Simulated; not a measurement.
## Magnetic state of FeAs (Westerveldite) from several starts

Does FeAs (Westerveldite) prefer parallel or opposed moments?

Program: an electronic-structure code. Level of theory: PBEsol; plane-wave spin-polarised DFT, collinear, default PAW files, self-consistent single point. Results are calculated unless marked as measured.

**What experiment says.**

“The interplay between magnetism, structure, and strong electron-phonon coupling in binary FeAs under pressure” (2010, arxiv:1012.1391) quotes from earlier work for FeAs, orthorhombic MnP-type (high-quality samples, literature value): moment (Fe moment in the incommensurate spin-density-wave state) 0.5 μB [Literature value for a non-collinear incommensurate spin-density wave; moment is …].

This is a report of a sequence of runs, with most program output left out.

The database entry behind the starting cell differs from later determinations by our own check (old inner coordinates), so it need not match the best structure at ambient conditions.

## 1. Starting point

Symmetry: Pnma, No. 62, orthorhombic system. Conventional cell: a = 5.439 Å, b = 3.373 Å, c = 6.028 Å, α = 90.00°, β = 90.00°, γ = 90.00°. Nearest to Fe lie 6 As at 2.34 to 2.57 Å. Nearest to As lie 6 Fe at 2.34 to 2.57 Å. Farther neighbours are not listed.

Coordinates:

```cif
data_structure
_symmetry_space_group_name_H-M 'Pnma'
_symmetry_Int_Tables_number 62
_cell_length_a 5.4390
_cell_length_b 3.3730
_cell_length_c 6.0280
_cell_angle_alpha 90.000
_cell_angle_beta 90.000
_cell_angle_gamma 90.000
_cell_volume 110.59
loop_
_atom_site_label
_atom_site_type_symbol
_atom_site_symmetry_multiplicity
_atom_site_Wyckoff_symbol
_atom_site_fract_x
_atom_site_fract_y
_atom_site_fract_z
_atom_site_occupancy
Fe1 Fe 4 c 0.99000 0.75000 0.19000 1
As1 As 4 c 0.80000 0.75000 0.58000 1
```

## 2. Run 1 (ferro ++++)

The first start has every moment pointing the same way.

The input, input.yaml:

```yaml
crystal:
  lattice:
    - [5.439, 0.0, 0.0]
    - [0.0, 3.373, 0.0]
    - [0.0, 0.0, 6.028]
  atoms:
    - { symbol: Fe, position: [0.99, 0.75, 0.19], spin: 2.8 }
    - { symbol: Fe, position: [0.01, 0.25, 0.81], spin: 2.8 }
    - { symbol: Fe, position: [0.51, 0.25, 0.69], spin: 2.8 }
    - { symbol: Fe, position: [0.49, 0.75, 0.31], spin: 2.8 }
    - { symbol: As, position: [0.8, 0.75, 0.58] }
    - { symbol: As, position: [0.2, 0.25, 0.42] }
    - { symbol: As, position: [0.7, 0.25, 0.08] }
    - { symbol: As, position: [0.3, 0.75, 0.92] }
magnetization:
  spin_polarized: true
kpoints:
  mp_grid: { grid: [8, 14, 8] }
hamiltonian:
  xc: pbesol
scf:
  occupations: { method: fermi_dirac, width: 0.1 }
  lower_state_search: "off"
checkpoint:
  write: ground.run
  compress: false
  write_wavefunctions: false
  write_every: 100000
```

Launch:

```sh
dft run input.yaml --threads 4 --pin off --max-ram 8192MiB --backend cpu --events-out ev --progress --plain --runs-dir out
```

It took 2.2 min on 4 threads of Arm Neoverse V2, shared host; peak memory 2.3 GiB; 8.6 min of CPU time.

Site moment by atom:

```csv
atom,site moment (μB)
Fe1,0.746
Fe2,0.746
Fe3,0.746
Fe4,0.746
As5,-0.034
As6,-0.034
As7,-0.034
As8,-0.034
```

The run ends ferromagnetic, with moments up to 0.746 μB.

## 3. Run 2 (antiferro +−+−)

Now an order with opposed moments, at the same cutoff and smearing.

input.yaml, the sections that differ from step 2:

```yaml
crystal:
  lattice:
    - [5.439, 0.0, 0.0]
    - [0.0, 3.373, 0.0]
    - [0.0, 0.0, 6.028]
  atoms:
    - { symbol: Fe, position: [0.99, 0.75, 0.19], spin: 2.8 }
    - { symbol: Fe, position: [0.01, 0.25, 0.81], spin: -2.8 }
    - { symbol: Fe, position: [0.51, 0.25, 0.69], spin: 2.8 }
    - { symbol: Fe, position: [0.49, 0.75, 0.31], spin: -2.8 }
    - { symbol: As, position: [0.8, 0.75, 0.58] }
    - { symbol: As, position: [0.2, 0.25, 0.42] }
    - { symbol: As, position: [0.7, 0.25, 0.08] }
    - { symbol: As, position: [0.3, 0.75, 0.92] }
# magnetization, kpoints, hamiltonian, scf, checkpoint: as in step 2
```

It took 3.6 min on 4 threads; peak memory 2.5 GiB; 14 min of CPU time.

Site moment by atom:

```csv
atom,site moment (μB)
Fe1,1.16
Fe2,-1.16
Fe3,1.16
Fe4,-1.16
As5,0.00
As6,0.00
As7,0.00
As8,0.00
```

The run ends antiferromagnetic, with moments up to 1.16 μB, 7.42 meV an atom below the first run in free energy.

## 4. Order 3, typed as antiferro +−−+

The density is converged from the given moments; the state reached depends on that start.

Edit input.yaml of step 3 so:

```diff
@@ -8,4 +8,4 @@
     - { symbol: Fe, position: [0.01, 0.25, 0.81], spin: -2.8 }
-    - { symbol: Fe, position: [0.51, 0.25, 0.69], spin: 2.8 }
-    - { symbol: Fe, position: [0.49, 0.75, 0.31], spin: -2.8 }
+    - { symbol: Fe, position: [0.51, 0.25, 0.69], spin: -2.8 }
+    - { symbol: Fe, position: [0.49, 0.75, 0.31], spin: 2.8 }
     - { symbol: As, position: [0.8, 0.75, 0.58] }
```

It took 3.5 min on 4 threads; peak memory 2.4 GiB.

Site moment by atom:

```csv
atom,site moment (μB)
Fe1,1.04
Fe2,-1.04
Fe3,-1.04
Fe4,1.04
As5,0.00
As6,0.00
As7,0.00
As8,0.00
```

The run ends antiferromagnetic, with moments up to 1.04 μB, 6.64 meV an atom below the first run in free energy.

## 5. Start 4: antiferro q=(1/2,0,0) +−+−+−+−

Wavevectors q are in fractions of the reciprocal vectors of the first cell as typed.

This order needs a doubled cell of 16 atoms.

The input, input.yaml:

```yaml
crystal:
  lattice:
    - [10.878, 0.0, 0.0]
    - [0.0, 3.373, 0.0]
    - [0.0, 0.0, 6.028]
  atoms:
    - { symbol: Fe, position: [0.495, 0.75, 0.19], spin: 2.8 }
    - { symbol: Fe, position: [0.995, 0.75, 0.19], spin: -2.8 }
    - { symbol: Fe, position: [0.005, 0.25, 0.81], spin: 2.8 }
    - { symbol: Fe, position: [0.505, 0.25, 0.81], spin: -2.8 }
    - { symbol: Fe, position: [0.255, 0.25, 0.69], spin: 2.8 }
    - { symbol: Fe, position: [0.755, 0.25, 0.69], spin: -2.8 }
    - { symbol: Fe, position: [0.245, 0.75, 0.31], spin: 2.8 }
    - { symbol: Fe, position: [0.745, 0.75, 0.31], spin: -2.8 }
    - { symbol: As, position: [0.4, 0.75, 0.58] }
    - { symbol: As, position: [0.9, 0.75, 0.58] }
    - { symbol: As, position: [0.1, 0.25, 0.42] }
    - { symbol: As, position: [0.6, 0.25, 0.42] }
    - { symbol: As, position: [0.35, 0.25, 0.08] }
    - { symbol: As, position: [0.85, 0.25, 0.08] }
    - { symbol: As, position: [0.15, 0.75, 0.92] }
    - { symbol: As, position: [0.65, 0.75, 0.92] }
magnetization:
  spin_polarized: true
kpoints:
  mp_grid: { grid: [4, 14, 8] }
hamiltonian:
  xc: pbesol
scf:
  occupations: { method: fermi_dirac, width: 0.1 }
  lower_state_search: "off"
checkpoint:
  write: ground.run
  compress: false
  write_wavefunctions: false
  write_every: 100000
```

Wall time 5 min (4 threads); peak memory 5.8 GiB.

Residual by cycle:

cycle, log10 residual and a bar from the least value:
```
        1        1.2 ##############################
        3        0.4 #########################
        5       -0.9 #################
        7       -2.2 ##########
        9       -1.7 #############
       11       -2.3 ##########
       12       -2.8 #######
       14       -3.1 #####
       16       -0.3 #####################
       18       -3.1 #####
       20       -2.1 ###########
       22       -4.0
```

The run was cut off at its time limit.

After 22 cycles the residual stands at 1.0e-4.

The program's message: “Error: SIGTERM received: cancelled by the caller after 22 completed SCF iterations”

## 6. Run 5 (antiferro q=(0,0,1/2) +−+−+−+−)

This order needs a doubled cell of 16 atoms.

The input, input.yaml:

```yaml
crystal:
  lattice:
    - [5.439, 0.0, 0.0]
    - [0.0, 3.373, 0.0]
    - [0.0, 0.0, 12.056]
  atoms:
    - { symbol: Fe, position: [0.99, 0.75, 0.095], spin: 2.8 }
    - { symbol: Fe, position: [0.99, 0.75, 0.595], spin: -2.8 }
    - { symbol: Fe, position: [0.01, 0.25, 0.405], spin: 2.8 }
    - { symbol: Fe, position: [0.01, 0.25, 0.905], spin: -2.8 }
    - { symbol: Fe, position: [0.51, 0.25, 0.345], spin: 2.8 }
    - { symbol: Fe, position: [0.51, 0.25, 0.845], spin: -2.8 }
    - { symbol: Fe, position: [0.49, 0.75, 0.155], spin: 2.8 }
    - { symbol: Fe, position: [0.49, 0.75, 0.655], spin: -2.8 }
    - { symbol: As, position: [0.8, 0.75, 0.29] }
    - { symbol: As, position: [0.8, 0.75, 0.79] }
    - { symbol: As, position: [0.2, 0.25, 0.21] }
    - { symbol: As, position: [0.2, 0.25, 0.71] }
    - { symbol: As, position: [0.7, 0.25, 0.04] }
    - { symbol: As, position: [0.7, 0.25, 0.54] }
    - { symbol: As, position: [0.3, 0.75, 0.46] }
    - { symbol: As, position: [0.3, 0.75, 0.96] }
magnetization:
  spin_polarized: true
kpoints:
  mp_grid: { grid: [8, 14, 4] }
hamiltonian:
  xc: pbesol
scf:
  occupations: { method: fermi_dirac, width: 0.1 }
  lower_state_search: "off"
checkpoint:
  write: ground.run
  compress: false
  write_wavefunctions: false
  write_every: 100000
```

The job ended after 5 min (4 threads; peak memory 5.8 GiB).

Residual by cycle:

cycle, log10 residual and a bar from the least value:
```
        1        1.3 ##############################
        3        0.9 ############################
        5       -0.8 ################
        7       -2.4 #####
        9       -1.8 #########
       11       -3.0 #
       12       -3.1 
       14       -2.7 ###
       16       -0.4 ###################
       18       -3.1 
       20       -1.2 #############
       22       -2.0 ########
```

The run was cut off at its time limit.

After 22 cycles the residual stands at 0.010.

The program's message: “Error: SIGTERM received: cancelled by the caller after 22 completed SCF iterations”

## 7. The states side by side

Lowest of the starts tried; no proof of the ground state. Ranking, by row:

```csv
typed order,final state,order kept,energy over the lowest (meV an atom),energy (meV a magnetic atom),largest moment (μB),net moment (μB a cell),atoms
antiferro +-+-,antiferromagnetic,yes,0,0,1.161,0,8
antiferro +--+,antiferromagnetic,yes,0.779,1.559,1.045,0,8
ferro ++++,ferromagnetic,yes,7.416,14.83,0.746,2.791,8
```

## 8. Summary of results

```
lowest state found                : antiferromagnetic (typed antiferro +−+−)
largest site moment in that state : 1.16 μB
net moment a cell in that state   : 0 μB
next state                        : antiferromagnetic, 1.56 meV a magnetic atom higher
```

In words: Of the runs that finished, the antiferromagnetic state from the start «antiferro +−+−» lies lowest, with moments up to 1.16 μB, 1.6 meV a magnetic atom below the next, another antiferromagnetic state. The two lowest states lie so close that the mesh, the functional or spin–orbit coupling could swap them. Not in the ranking, since the run did not finish: «antiferro q=(1/2,0,0) +−+−+−+−» and «antiferro q=(0,0,1/2) +−+−+−+−». These are free energies at a smearing of 0.1 eV; extrapolated to zero width the step to the next state is 4.28 meV a magnetic atom.

Caveats: Only free energies at a smearing of 0.1 eV are compared; with states at the Fermi level the differences shift at zero width. Only 3 distinct collinear end states were compared; further patterns, canted and longer-period orders are not in the ranking. Computed site moments are spin alone, inside a sphere; measured ones hold the orbital part as well. The cell is a database entry; whether it is the phase that this substance takes at low temperature was not checked, so the results belong to this structure alone. The program's own search for lower states was off in the run that this rests on.

Calculation against experiment:

| quantity | measured | PBEsol |
| --- | --- | --- |
| moment (Fe) (μB) | 0.5 | 1.16 (+132.2 %) |

Measured values from arxiv:1012.1391 (2010).

Verdict: The moment is off by +132.2 %. No cell relaxation is part of this session.

[Logs and program files are shortened in this print: banners, set-up blocks, solver, clock and traceback lines can be left out without a mark of their own.]

[Logs are printed without paths, hosts, clocks, repeated set-up lines and the standing remarks that a program may print on its own settings, such as how far it seeks lower states.]

[Hosts, paths, dates, database ids (printed as entryN), source tags and the programs' standing remarks are cut or masked in the printed files.]

[Where a cell is said to come from a database of computed structures, the database is the Materials Project.]
